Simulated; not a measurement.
**Where Br_Cl puts its levels in the gap of Cd2P3Cl (C2/c)**

Aim: at which Fermi levels does Br_Cl in Cd2P3Cl (C2/c) change its charge? The model is a cell of 24 host atoms with 1 Cl taken out and 1 Br put in.

Method: place-levels on PBEsol runs: charge-transition levels and formation energies with image-charge correction and potential alignment at the atomic sites; PAW set soft_1.

This is a report of a sequence of runs, with most program output left out.

## (1) The starting structure

The cell holds 24 atoms: 8 Cd, 12 P, 3 Cl and 1 Br. Its edges and angles: a = 7.953 Å, b = 8.971 Å, c = 7.508 Å, α = 90.0°, β = 100.9°, γ = 90.0°. It derives from Cd2P3Cl (space group C2/c). Nearest the centre at fractional (0.500, 0.364, 0.250): Br22 at 0.00 Å, Cd2 at 2.67 Å, Cd3 at 2.67 Å, Cd1 at 3.36 Å, Cd4 at 3.36 Å, Cd7 at 3.67 Å, Cd6 at 3.67 Å, P13 at 3.73 Å.

The host's dielectric constants go in as inputs: principal values (8.33, 8.46, 9.98) for the electrons alone, principal values (12.22, 13.62, 18.57) with the ions, computed on the host (DFPT, PBEsol).

The cell's shortest repeat is 7.5 Å.

## (2) The runs of each charge state

Levels follow from differences of total energies between charge states, each relaxed by itself.

Each atom starts 0.03 Å or so off its site in a random direction: a symmetric start keeps its symmetry, and would miss off-centre moves and Jahn–Teller distortions. Forces are taken at the zone centre alone. The cell holds 1 electron more than the neutral one, with a uniform background that keeps it neutral on the whole. The electron count is odd, so at least one spin is unpaired; this run locks the moment at 1 μB.

The sampling was tested on the host first: at the k-points planned (1x1x1 Gamma-centred) its energy lies 0.039 eV an atom from the dense-mesh value, so the final energies take a denser sampling.

One of the inputs; charge, spin and start change from state to state.

Contents of qm1_M1.relax/input.yaml:

```yaml
crystal:
  lattice:
    - [7.95332339, 0.0, -0.02037113]
    - [0.0, 8.97108647, 0.0]
    - [-1.39705222, 0.0, 7.37683381]
  atoms:
    - { symbol: Cd, position: [0.2422056, 0.65358823, 0.28983699] }
    - { symbol: Cd, position: [0.7422056, 0.15358823, 0.28983699] }
    - { symbol: Cd, position: [0.2577944, 0.15358823, 0.21016301] }
    - { symbol: Cd, position: [0.7577944, 0.65358823, 0.21016301] }
    - { symbol: Cd, position: [0.2577944, 0.84641177, 0.71016301] }
    - { symbol: Cd, position: [0.7577944, 0.34641177, 0.71016301] }
    - { symbol: Cd, position: [0.2422056, 0.34641177, 0.78983699] }
    - { symbol: Cd, position: [0.7422056, 0.84641177, 0.78983699] }
    - { symbol: P, position: [0.3818583, 0.95407315, 0.03215689] }
    - { symbol: P, position: [0.8818583, 0.45407315, 0.03215689] }
    - { symbol: P, position: [0.1181417, 0.45407315, 0.46784311] }
    - { symbol: P, position: [0.6181417, 0.95407315, 0.46784311] }
    - { symbol: P, position: [0.1181417, 0.54592685, 0.96784311] }
    - { symbol: P, position: [0.6181417, 0.04592685, 0.96784311] }
    - { symbol: P, position: [0.3818583, 0.04592685, 0.53215689] }
    - { symbol: P, position: [0.8818583, 0.54592685, 0.53215689] }
    - { symbol: P, position: [0.0, 0.30239195, 0.25] }
    - { symbol: P, position: [0.5, 0.80239195, 0.25] }
    - { symbol: P, position: [0.0, 0.69760805, 0.75] }
    - { symbol: P, position: [0.5, 0.19760805, 0.75] }
    - { symbol: Cl, position: [0.0, 0.86396487, 0.25] }
    - { symbol: Cl, position: [0.5, 0.36396487, 0.25] }
    - { symbol: Cl, position: [0.0, 0.13603513, 0.75] }
    - { symbol: Cl, position: [0.5, 0.63603513, 0.75] }
  supercell: [1, 1, 1]
  defects: [{ substitution: { at: 21, symbol: Br } }]
total_charge: -1
basis:
  ecutwfc: 420
  xc_grid: 2
hamiltonian:
  xc: pbesol
  pseudopotentials: { kind: paw, paw: { folder: soft_1 }, xc_functional: pbe }
kpoints:
  mp_grid: { grid: [1, 1, 1] }
magnetization:
  spin_polarized: true
  initial_magnetization: 1
  spin_locking: { lock_magnetization: hard }
scf:
  occupations: { method: fixed }
  max_iter: 60
output:
  forces: true
  charged_corrections:
    epsilon: [[8.35, 0.0, -0.17], [0.0, 8.46, 0.0], [-0.17, 0.0, 9.96]]
    static_epsilon: [[13.72, 0.0, 0.71], [0.0, 12.22, 0.0], [0.71, 0.0, 18.47]]
relax:
  f_tol: 0.02
  max_steps: 80
  random_displacement: { amplitude: 0.03, seed: 6463 }
checkpoint:
  write: "../qm1_M1.relax.run"
  compress: false
  write_wavefunctions: true
  write_every: 100000
```

Command:

```sh
$ dft run input.yaml --threads 8 --pin off --max-ram 15073MiB --backend cpu --events-out ev --progress --plain --runs-dir out
```

Defect states can disperse in a cell of this size, so the energy is taken again at a 2×2×2 shifted mesh, on the relaxed structure.

The run of this state that the levels use, under PBEsol:

Contents of qm1_M1.point/input.yaml:

```yaml
crystal:
  checkpoint: "../qm1_M1.relax.run"
  host: checkpoint
total_charge: -1
basis:
  ecutwfc: 420
  xc_grid: 2
hamiltonian:
  xc: pbesol
  pseudopotentials: { kind: paw, paw: { folder: soft_1 }, xc_functional: pbe }
kpoints:
  mp_grid: { grid: [2, 2, 2], shift: [0.5, 0.5, 0.5] }
magnetization:
  spin_polarized: true
  initial_magnetization: 1
  spin_locking: { lock_magnetization: hard }
scf:
  occupations: { method: fermi_dirac, width: 0.01 }
  max_iter: 60
output:
  forces: true
  eigenvalues: true
  charged_corrections:
    epsilon: [[8.35, 0.0, -0.17], [0.0, 8.46, 0.0], [-0.17, 0.0, 9.96]]
    static_epsilon: [[13.72, 0.0, 0.71], [0.0, 12.22, 0.0], [0.71, 0.0, 18.47]]
    defect_position: [0.5, 0.363965, 0.25]
  eigenstates: { localisation: true }
  populations: true
  efg: {}
  band_densities: [{ bands: [v1, v1] }, { bands: [c1, c1] }]
  write_density: true
  write_potential: true
  volumetric_format: npy
checkpoint:
  read: "../qm1_M1.relax.run"
  write: "../qm1_M1.point.run"
  compress: false
  write_wavefunctions: false
  write_every: 100000
```

Relaxations under PBEsol at the zone centre alone; times on 8 threads of Arm Neoverse V2, shared host:

```
charge  moment (μB)  occupations    outcome  steps  largest displacement against the far atoms (Å)   time
    −1            1        fixed  converged     13                                            0.59   27 s
     0            0        fixed  converged      6                                            0.19  7.9 s
    +1            1        fixed  converged     17                                            0.82   33 s
```

Single points under PBEsol at a 2×2×2 shifted mesh; times on 8 threads of Arm Neoverse V2, shared host:

| charge | moment (μB) | occupations | outcome | time |
| --- | --- | --- | --- | --- |
| −1 | 1 | fermi-dirac | converged | 25 s |
| 0 | 0 | fermi-dirac | converged | 10 s |
| +1 | 1 | fermi-dirac | converged | 22 s |

Distances (Å) from Br22 to the nearest atoms after relaxation with PBEsol:

```csv
charge,moment (μB),1.,2.,3.,4.,5.,6.
−1,1,Cd 2.85,Cd 2.96,Cd 3.14,Cd 3.23,P 3.41,Cd 3.44
0,0,Cd 2.88,Cd 2.88,Cd 3.21,Cd 3.21,Cd 3.66,Cd 3.67
+1,1,Cd 2.82,Cd 3.03,Cd 3.10,P 3.21,Cd 3.31,P 3.39
```

## (3) place-levels, PBEsol, a 2×2×2 shifted mesh

A charged cell interacts with its images and the background, and its potential has another zero than the host's. place-levels removes the first by a point-charge model, screened by the static dielectric constant since the ions have relaxed around the charge, and the second by comparing potentials at atoms far from the defect.

The host is a run of the defect-free crystal in the same cutoffs, grids and k-points, so that basis and sampling errors cancel in part in the differences. Its band edges come from a run of the primitive cell that searches the zone for them. Chemical potentials are energies per atom of Cl (Cl2 molecule) and Br (solid Br2 (Cmce)), run with the same functional and cutoff.

Contents of levels.point.yaml:

```yaml
host:
  run: host.point.run
  levels_from: { run: edges.point.run }
states: [qm1_M1.point.run, q0.point.run, qp1_M1.point.run]
geometry_from:
  qm1_M1.point.run: qm1_M1.relax.run
  q0.point.run: q0.relax.run
  qp1_M1.point.run: qp1_M1.relax.run
  host.point.run: host.relax.run
chemical_potentials:
  Cl:
    energy: -1060.712045
    dataset: "<sha256 of the dataset>"
  Br:
    energy: -2736.484622
    dataset: "<sha256 of the dataset>"
epsilon:
  - [8.35, 0.0, -0.17]
  - [0.0, 8.46, 0.0]
  - [-0.17, 0.0, 9.96]
static_epsilon:
  - [13.72, 0.0, 0.71]
  - [0.0, 12.22, 0.0]
  - [0.71, 0.0, 18.47]
vertical:
  - { from: qm1_M1.point.run, to: qm1_M1.point_neutral.run }
  - { from: qp1_M1.point.run, to: qp1_M1.point_neutral.run }
```

Command:

```sh
$ dft place-levels levels.point.yaml -- --threads 8 --pin off --max-ram 15073MiB
```

Elapsed: 0.32 s, on 8 threads of Arm Neoverse V2, shared host.

Under PBEsol the gap is 1.05 eV, (+1/0) -1.25 (outside the gap) (with band filling), (0/−1) 1.47 (outside the gap) (with band filling) eV.

Levels between the charges placed, in eV above the valence top:

```csv
,gap (eV),(+1/0),(0/−1)
PBEsol,1.05,-1.25,1.47
```

Corrections by state:

```
charge  moment (μB)  image terms and alignment (eV)  band filling (eV)                                  ε used  over the lowest of its charge, as the program ranks them, band filling apart (eV)
    +1          1.0                           0.210             -0.101  principal values (12.22, 13.62, 18.57)                                                                              0.000
     0          0.0                           0.000                  -                                       -                                                                              0.000
    −1          1.0                          -0.059             -0.609  principal values (12.22, 13.62, 18.57)                                                                              0.000
```

The charged structures listed were also run neutral, and place-levels reads from each pair, by the potential or the spins, how wide the charge is by which they differ; that can be the carrier of either run.

| charge | rms radius (Å) | spread where it is widest against the cell (Å) | wide from (Å) | reading |
| --- | --- | --- | --- | --- |
| +1 | 5.7 | 3.36 | 1.35 | wide |
| −1 | 5.4 | 3.11 | 1.28 | wide |

The neutral runs of these pairs need not share the spin of the lowest neutral state, and very wide values only mean spread over the cell.

From the program's caveats on the states, each cut to its opening words:

- charge +1 (1 μB): it parts from the run at its places by a charge that spreads by about 3.4 Å along one vector (1.4 Å or more is wide), by its potential at epsilon [[8.35, 0, [...]
- charge +1 (1 μB): a band-filling correction moves a carrier to the host's band edge, which changes its energy by -0.101 eV
- charge +1 (1 μB): the host's ions (past the first shell or, of a walk that freed a part, those that it held) aren't shown at rest: they stand up to 0.783 Å off their sites, 1.74 [...]
- charge +1 (1 μB): its moments are held at its close (magnetization.spin_locking), by a field of 0.037 eV a Bohr magneton, and its energy and levels are of the state that this [...]
- charge −1 (1 μB): it parts from the run at its places by a charge that spreads by about 3.1 Å along one vector (1.3 Å or more is wide), by its potential at epsilon [[8.35, 0, [...]
- charge −1 (1 μB): a band-filling correction moves a carrier to the host's band edge, which changes its energy by -0.609 eV
- charge −1 (1 μB): the host's ions (past the first shell or, of a walk that freed a part, those that it held) aren't shown at rest: they stand up to 0.518 Å off their sites, 0.88 [...]
- charge −1 (1 μB): its moments are held at its close (magnetization.spin_locking), by a field of 0.025 eV a Bohr magneton, and its energy and levels are of the state that this [...]

Formation energies (eV), elemental references (Δμ(Cl) = 0.00 eV, Δμ(Br) = 0.00 eV):

```
charge  Fermi level at the valence top  at the conduction bottom
    +1                            1.65                      2.71
     0                            0.41                      0.41
    −1                            1.88                      0.83
```

## (4) Effect of the sampling

The relaxations' own energies give the levels at their sampling, for comparison.

Contents of levels.relax_mesh.yaml:

```yaml
host:
  run: host.relax.run
  levels_from: { run: edges.relax.run }
states: [qm1_M1.relax.run, q0.relax.run, qp1_M1.relax.run]
chemical_potentials:
  Cl:
    energy: -1060.712045
    dataset: "<sha256 of the dataset>"
  Br:
    energy: -2736.484622
    dataset: "<sha256 of the dataset>"
```

Command:

```sh
$ dft place-levels levels.relax_mesh.yaml -- --threads 8 --pin off --max-ram 15073MiB
```

Run time: 0.12 s. Hardware: 8 threads.

Levels between neighbouring charges, in eV above the valence top:

```csv
,gap (eV),(+1/0),(0/−1)
the zone centre alone,1.05,0.00,1.10
a 2×2×2 shifted mesh,1.05,-1.25,1.47
```

Going from the zone centre alone to a 2×2×2 shifted mesh moves formation energies against the elements by up to 1.26 eV; band-filling terms, which differ between samplings, are in these energies.

## (5) Placing the levels, PBEsol, threads 1

The energy is taken again at a 2×2×2 shifted mesh, on the same structure.

qm1_M1.s0/input.yaml, as its differences from qm1_M1.point/input.yaml of step 2:

```diff
@@ -26,12 +26,4 @@
     defect_position: [0.5, 0.363965, 0.25]
-  eigenstates: { localisation: true }
-  populations: true
-  efg: {}
-  band_densities: [{ bands: [v1, v1] }, { bands: [c1, c1] }]
-  write_density: true
-  write_potential: true
-  volumetric_format: npy
 checkpoint:
-  read: "../qm1_M1.relax.run"
-  write: "../qm1_M1.point.run"
+  write: "../qm1_M1.s0.run"
   compress: false
```

Elapsed: 2.4 min, on 1 thread; peak memory 1.2 GiB.

Contents of levels.s0.yaml:

```yaml
host:
  run: host.s0.run
  levels_from: { run: edges.s0.run }
states: [qm1_M1.s0.run, q0.s0.run, qp1_M1.s0.run]
geometry_from:
  qm1_M1.s0.run: qm1_M1.relax.run
  q0.s0.run: q0.relax.run
  qp1_M1.s0.run: qp1_M1.relax.run
  host.s0.run: host.relax.run
```

Command:

```sh
$ dft place-levels levels.s0.yaml -- --threads 1 --pin off --max-ram 15073MiB
```

The job ended after 0.17 s (1 thread).

Under PBEsol the gap is 1.05 eV, (+1/0) -1.25 (outside the gap) (with band filling), (0/−1) 1.47 (outside the gap) (with band filling) eV.

## (6) place-levels, PBEsol, threads 2

qm1_M1.s1/input.yaml, as its differences from qm1_M1.s0/input.yaml of step 5:

```diff
@@ -27,3 +27,3 @@
 checkpoint:
-  write: "../qm1_M1.s0.run"
+  write: "../qm1_M1.s1.run"
   compress: false
```

Run time: 75 s. Hardware: 2 threads; peak memory 1.3 GiB.

Contents of levels.s1.yaml:

```yaml
host:
  run: host.s1.run
  levels_from: { run: edges.s1.run }
states: [qm1_M1.s1.run, q0.s1.run, qp1_M1.s1.run]
geometry_from:
  qm1_M1.s1.run: qm1_M1.relax.run
  q0.s1.run: q0.relax.run
  qp1_M1.s1.run: qp1_M1.relax.run
  host.s1.run: host.relax.run
```

Command:

```sh
$ dft place-levels levels.s1.yaml -- --threads 2 --pin off --max-ram 15073MiB
```

Run time: 0.18 s. Hardware: 2 threads.

Under PBEsol the gap is 1.05 eV, (+1/0) -1.25 (outside the gap) (with band filling), (0/−1) 1.47 (outside the gap) (with band filling) eV; the stage before (PBEsol) gave a gap of 1.05 eV and levels within 0.00 eV of these.

## (7) place-levels, PBEsol, threads 4

qm1_M1.s2/input.yaml, as its differences from qm1_M1.s1/input.yaml of step 6:

```diff
@@ -27,3 +27,3 @@
 checkpoint:
-  write: "../qm1_M1.s1.run"
+  write: "../qm1_M1.s2.run"
   compress: false
```

Wall time 38 s (4 threads); peak memory 1.8 GiB.

Contents of levels.s2.yaml:

```yaml
host:
  run: host.s2.run
  levels_from: { run: edges.s2.run }
states: [qm1_M1.s2.run, q0.s2.run, qp1_M1.s2.run]
geometry_from:
  qm1_M1.s2.run: qm1_M1.relax.run
  q0.s2.run: q0.relax.run
  qp1_M1.s2.run: qp1_M1.relax.run
  host.s2.run: host.relax.run
```

Command:

```sh
$ dft place-levels levels.s2.yaml -- --threads 4 --pin off --max-ram 15073MiB
```

The job ended after 0.18 s (4 threads).

Under PBEsol the gap is 1.05 eV, (+1/0) -1.25 (outside the gap) (with band filling), (0/−1) 1.47 (outside the gap) (with band filling) eV; the stage before (PBEsol) gave a gap of 1.05 eV and levels within 0.00 eV of these.

## (8) Placing the levels, PBEsol, threads 8

qm1_M1.s3/input.yaml, as its differences from qm1_M1.s2/input.yaml of step 7:

```diff
@@ -27,3 +27,3 @@
 checkpoint:
-  write: "../qm1_M1.s2.run"
+  write: "../qm1_M1.s3.run"
   compress: false
```

Wall time 20 s (8 threads); peak memory 2.9 GiB; 2.4 min of CPU time.

Contents of levels.s3.yaml:

```yaml
host:
  run: host.s3.run
  levels_from: { run: edges.s3.run }
states: [qm1_M1.s3.run, q0.s3.run, qp1_M1.s3.run]
geometry_from:
  qm1_M1.s3.run: qm1_M1.relax.run
  q0.s3.run: q0.relax.run
  qp1_M1.s3.run: qp1_M1.relax.run
  host.s3.run: host.relax.run
```

Command:

```sh
$ dft place-levels levels.s3.yaml -- --threads 8 --pin off --max-ram 15073MiB
```

The job ended after 0.18 s (8 threads).

Under PBEsol the gap is 1.05 eV, (+1/0) -1.25 (outside the gap) (with band filling), (0/−1) 1.47 (outside the gap) (with band filling) eV; the stage before (PBEsol) gave a gap of 1.05 eV and levels within 0.00 eV of these.

[end of part 1 of 2]

[Logs are printed without paths, hosts, clocks, repeated set-up lines and the standing remarks that a program may print on its own settings, such as how far it seeks lower states.]

[Hosts, paths, dates, database ids (printed as entryN), source tags and the programs' standing remarks are cut or masked in the printed files.]

[Where a table of states has a column of steps, it counts the stored structures, which are thinned; the runs took as many ionic steps or more.]

[A defect's name tells the site on which it was built; relaxed atoms can leave that site.]

[For some hosts the program warned that the k-mesh of the response run may be too coarse for force constants and the static dielectric constant; such warnings are not shown here.]
